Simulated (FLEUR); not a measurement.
# MnPt: magnetism against the volume, part 2 of 2

Wanted: the trend of the moments of MnPt with the volume.

FLEUR MaX-R8.1; PBE; all-electron FLAPW, Dirac cores, scalar-relativistic bands.

So far, largest spin moment in the muffin-tin sphere (μB): step 2 (factor 1, start ferro +) 3.79; step 3 (factor 1, start antiferro q=(1/2,1/2,0) +-) 3.74; step 5 (factor 1.12, start ferro +) 3.98.

### Step 6. Factor 1.12, start antiferro q=(1/2,1/2,0) +-

The k list default-1 (kpts.xml, not shown) is a Γ-centred 5×10×10 mesh.

File inp.xml:

```
<?xml version="1.0" encoding="UTF-8" standalone="no"?>
<fleurInput fleurInputVersion="0.39">
   <comment>
      MnPt
   </comment>
   <calculationSetup>
      <cutoffs Kmax="3.6" Gmax="10.8" GmaxXC="10.8" numbands="0"/>
      <scfLoop itmax="110" minDistance="0.00002" maxIterBroyd="15" imix="Anderson" alpha="0.05" precondParam="0.0" spinf="2.0" sdNocoIR="T"/>
      <coreElectrons ctail="T" frcor="F" kcrel="0" coretail_lmax="0"/>
      <xcFunctional name="pbe" relativisticCorrections="F"/>
      <magnetism jspins="2"/>
      <soc l_soc="F" theta="0.0" phi="0.0" spav="F"/>
      <expertModes spex="0" secvar="F"/>
      <geometryOptimization l_f="F" forcealpha="1.0" forcemix="BFGS" epsdisp="0.00001" epsforce="0.00001"/>
      <ldaU l_linMix="F" mixParam="0.05" spinf="1.0"/>
   </calculationSetup>
   <cell>
      <bzIntegration valenceElectrons="62.0" mode="hist" fermiSmearingEnergy="0.00183747">
         <kPointListSelection listName="default-1"/>
         <xi:include xmlns:xi="http://www.w3.org/2001/XInclude" href="kpts.xml"> </xi:include>
      </bzIntegration>
      <xi:include xmlns:xi="http://www.w3.org/2001/XInclude" href="sym.xml"> </xi:include>
      <bulkLattice scale="1.0">
         <bravaisMatrix>
            <row-1>   11.1076274678186824     0.0000000000377945     0.0000000000000000</row-1>
            <row-2>    5.5538137338809959     5.5538137339376874     0.0000000000000000</row-2>
            <row-3>    0.0000000000000000     0.0000000000000000     7.1826707655498145</row-3>
         </bravaisMatrix>
      </bulkLattice>
   </cell>
   <atomSpecies>
      <species name="Manganese 3.500" element="Mn" atomicNumber="25">
         <mtSphere radius="2.39" gridPoints="791" logIncrement="0.015"/>
         <atomicCutoffs lmax="8" lnonsphr="6"/>
         <electronConfig flipSpins="F">
            <coreConfig>(1s1/2) (2s1/2) (2p1/2) (2p3/2)</coreConfig>
            <valenceConfig>(3s1/2) (3p1/2) (3p3/2) (4s1/2) (3d3/2) (3d5/2)</valenceConfig>
            <stateOccupation state="(3d3/2)" spinUp="1.25" spinDown="0.75"/>
            <stateOccupation state="(3d5/2)" spinUp="3.0" spinDown="0.0"/>
         </electronConfig>
         <energyParameters s="4" p="4" d="3" f="4"/>
         <lo type="SCLO" l="0" n="3" eDeriv="0"/>
         <lo type="SCLO" l="1" n="3" eDeriv="0"/>
      </species>
      <species name="Manganese -3.500" element="Mn" atomicNumber="25">
         <mtSphere radius="2.39" gridPoints="791" logIncrement="0.015"/>
         <atomicCutoffs lmax="8" lnonsphr="6"/>
         <electronConfig flipSpins="F">
            <coreConfig>(1s1/2) (2s1/2) (2p1/2) (2p3/2)</coreConfig>
            <valenceConfig>(3s1/2) (3p1/2) (3p3/2) (4s1/2) (3d3/2) (3d5/2)</valenceConfig>
            <stateOccupation state="(3d3/2)" spinUp="0.75" spinDown="1.25"/>
            <stateOccupation state="(3d5/2)" spinUp="0.0" spinDown="3.0"/>
         </electronConfig>
         <energyParameters s="4" p="4" d="3" f="4"/>
         <lo type="SCLO" l="0" n="3" eDeriv="0"/>
         <lo type="SCLO" l="1" n="3" eDeriv="0"/>
      </species>
      <species name="Platinum (Pt)" element="Pt" atomicNumber="78">
         <mtSphere radius="2.39" gridPoints="791" logIncrement="0.017"/>
         <atomicCutoffs lmax="8" lnonsphr="6"/>
         <electronConfig flipSpins="F">
            <coreConfig>(1s1/2) (2s1/2) (2p1/2) (2p3/2) (3s1/2) (3p1/2) (3p3/2) (4s1/2) (3d3/2) (3d5/2) (4p1/2) (4p3/2) (5s1/2) (4d3/2) (4d5/2) (4f5/2) (4f7/2)</coreConfig>
            <valenceConfig>(5p1/2) (5p3/2) (6s1/2) (5d3/2) (5d5/2)</valenceConfig>
            <stateOccupation state="(6s1/2)" spinUp="0.500000" spinDown="0.500000"/>
            <stateOccupation state="(5d3/2)" spinUp="1.800000" spinDown="1.800000"/>
            <stateOccupation state="(5d5/2)" spinUp="2.700000" spinDown="2.700000"/>
         </electronConfig>
         <energyParameters s="6" p="6" d="5" f="5"/>
         <lo type="SCLO" l="1" n="5" eDeriv="0"/>
      </species>
   </atomSpecies>
   <atomGroups>
      <atomGroup species="Manganese 3.500">
         <relPos label="                   1">.0000000000 .0000000000 .0000000000</relPos>
         <force calculate="T" relaxXYZ="TTT"/>
      </atomGroup>
      <atomGroup species="Manganese -3.500">
         <relPos label="                   2">1.000/2.000 .0000000000 .0000000000</relPos>
         <force calculate="T" relaxXYZ="TTT"/>
      </atomGroup>
      <atomGroup species="Platinum (Pt)">
         <relPos label="                   3">.0000000000 1.000/2.000 1.000/2.000</relPos>
         <relPos label="                   4">1.000/2.000 1.000/2.000 1.000/2.000</relPos>
         <force calculate="T" relaxXYZ="TTT"/>
      </atomGroup>
   </atomGroups>
   <output dos="F" band="F" slice="F">
      <bandDOS minEnergy="-.5*Htr" maxEnergy="0.5*Htr" sigma="0.015" storeEVData="T"/>
      <plotting iplot="0" polar="F">
         <plot TwoD="T" vec1="  1.0  0.0  0.0" vec2="  0.0  1.0  0.0" vec3="  0.0  0.0  1.0" zero="  0.0  0.0  0.0" file="plot"/>
      </plotting>
      <moessbauerParams electricFieldGradient="F" isomerShift="F" coreHyperfine="F" valenceHyperfine="F"/>
   </output>
</fleurInput>
```

File crystal.txt:

```
MnPt
&input film=F cartesian=F /
5.87790332325  0.00000000002  0.00000000000
2.93895166161  2.93895166164  0.00000000000
0.00000000000  0.00000000000  3.80090568260
1.8897261246
1.0 1.0 1.0

4
25 0.00000000000  0.00000000000  0.00000000000 : 3.500
25 0.50000000000  0.00000000000  0.00000000000 : -3.500
78 0.00000000000  0.50000000000  0.50000000000
78 0.50000000000  0.50000000000  0.50000000000

&kpt div1=5 div2=10 div3=10 gamma=T /
```

Command:

```
OMP_NUM_THREADS=1 inpgen -f crystal.txt > inpgen.log  # inp.xml is then edited as shown
OMP_NUM_THREADS=1 mpirun -n 8 fleur_MPI > fleur.log
```

Elapsed: 54 s, on 8 MPI ranks of Arm Neoverse V1, shared host; peak memory 0.52 GiB; 7.1 min of CPU time.

Numbers from this step:

| Item | Value |
| --- | --- |
| free energy | -1066980.9115 eV |
| program's band gap on this mesh (in a metal only a level spacing) | 2.85e-7 eV |
| magnetization | 0 μB |
| final state | antiferromagnetic |
| largest moment | 3.945 μB |

After 23 cycles the largest moment stands at 3.95 μB.

### Step 7. The series

In all 27 runs were made at the factors 0.88, 0.91, 0.94, 0.97, 1, 1.03, 1.06, 1.09 and 1.12, of which 27 converged. The tables hold the factors at which the parallel start converged, and CPU times count converged runs alone. Differences are of free energies.

Final states:

| volume factor | ferro + | antiferro q=(1/2,1/2,0) +- | no spin polarisation | CPU time (s) |
| --- | --- | --- | --- | --- |
| 0.88 | ferromagnetic | antiferromagnetic | non-magnetic | 559.6 |
| 0.91 | ferromagnetic | antiferromagnetic | non-magnetic | 551.2 |
| 0.94 | ferromagnetic | antiferromagnetic | non-magnetic | 551.1 |
| 0.97 | ferromagnetic | antiferromagnetic | non-magnetic | 557.9 |
| 1 | ferromagnetic | antiferromagnetic | non-magnetic | 589.2 |
| 1.03 | ferromagnetic | antiferromagnetic | non-magnetic | 590.2 |
| 1.06 | ferromagnetic | antiferromagnetic | non-magnetic | 598.8 |
| 1.09 | ferromagnetic | antiferromagnetic | non-magnetic | 616.2 |
| 1.12 | ferromagnetic | antiferromagnetic | non-magnetic | 632.2 |

Table of energy over the lowest point, ferro + by volume factor:

| volume factor | energy over the lowest point, ferro + (meV a primitive cell) |
| --- | --- |
| 0.8800 | 425 |
| 0.9100 | 261 |
| 0.9400 | 141 |
| 0.9700 | 58.0 |
| 1.0000 | 13.1 |
| 1.0300 | 0 |
| 1.0600 | 13.2 |
| 1.0900 | 48.6 |
| 1.1200 | 106 |

Table of largest sphere moment by volume factor:

| volume factor | ferro + (μB) | antiferro q=(1/2,1/2,0) +- (μB) |
| --- | --- | --- |
| 0.8800 | 3.26 | 3.45 |
| 0.9100 | 3.46 | 3.53 |
| 0.9400 | 3.62 | 3.61 |
| 0.9700 | 3.72 | 3.67 |
| 1.0000 | 3.79 | 3.74 |
| 1.0300 | 3.85 | 3.79 |
| 1.0600 | 3.89 | 3.85 |
| 1.0900 | 3.94 | 3.90 |
| 1.1200 | 3.98 | 3.95 |

The net moment, ferro + by volume factor:

```
volume factor  net moment, ferro + (μB a primitive cell)
       0.8800                                       3.60
       0.9100                                       3.86
       0.9400                                       4.05
       0.9700                                       4.16
       1.0000                                       4.23
       1.0300                                       4.29
       1.0600                                       4.33
       1.0900                                       4.36
       1.1200                                       4.40
```

Energy less that of the parallel start against volume factor; values in meV a seeded atom:

```csv
volume factor,"antiferro q=(1/2,1/2,0) +-",no spin polarisation
0.8800,-423,359
0.9100,-410,500
0.9400,-388,645
0.9700,-362,790
1.0000,-337,930
1.0300,-312,1065
1.0600,-289,1194
1.0900,-268,1316
1.1200,-249,1433
```

### Step 8. What came out

| Item | Value |
| --- | --- |
| largest moment, parallel start | 3.26 μB at 0.88, 3.98 μB at 1.12 |
| net moment, parallel start | 3.60 to 4.40 μB a primitive cell |
| start antiferro q=(1/2,1/2,0) +- less the parallel start | -422.6 meV at 0.88, -249.0 meV at 1.12, a seeded atom |
| spinless run less the parallel start | +359.1 meV at 0.88, +1432.9 meV at 1.12, a seeded atom |

What this shows: The largest moment of the parallel start goes from 3.26 μB at 0.88 to 3.98 μB at 1.12. Its energy is least at 1.03 of the points run. The start antiferro q=(1/2,1/2,0) +- lies under the parallel start at every point where both finished. The spinless run lies over the parallel start at every point where both finished. The opposed order is one of several, taken for its small cell; another can lie lower, so the scan does not name the ground state. Atoms were not relaxed at any point.

[Logs and program files are shortened in this print: banners, set-up blocks, solver, clock and traceback lines can be left out without a mark of their own.]

[Logs are printed without paths, hosts, clocks, repeated set-up lines and the standing remarks that a program may print on its own settings, such as how far it seeks lower states.]

[Hosts, paths, dates, database ids (printed as entryN), source tags and the programs' standing remarks are cut or masked in the printed files.]

[Where a cell is said to come from a database of computed structures, the database is the Materials Project.]
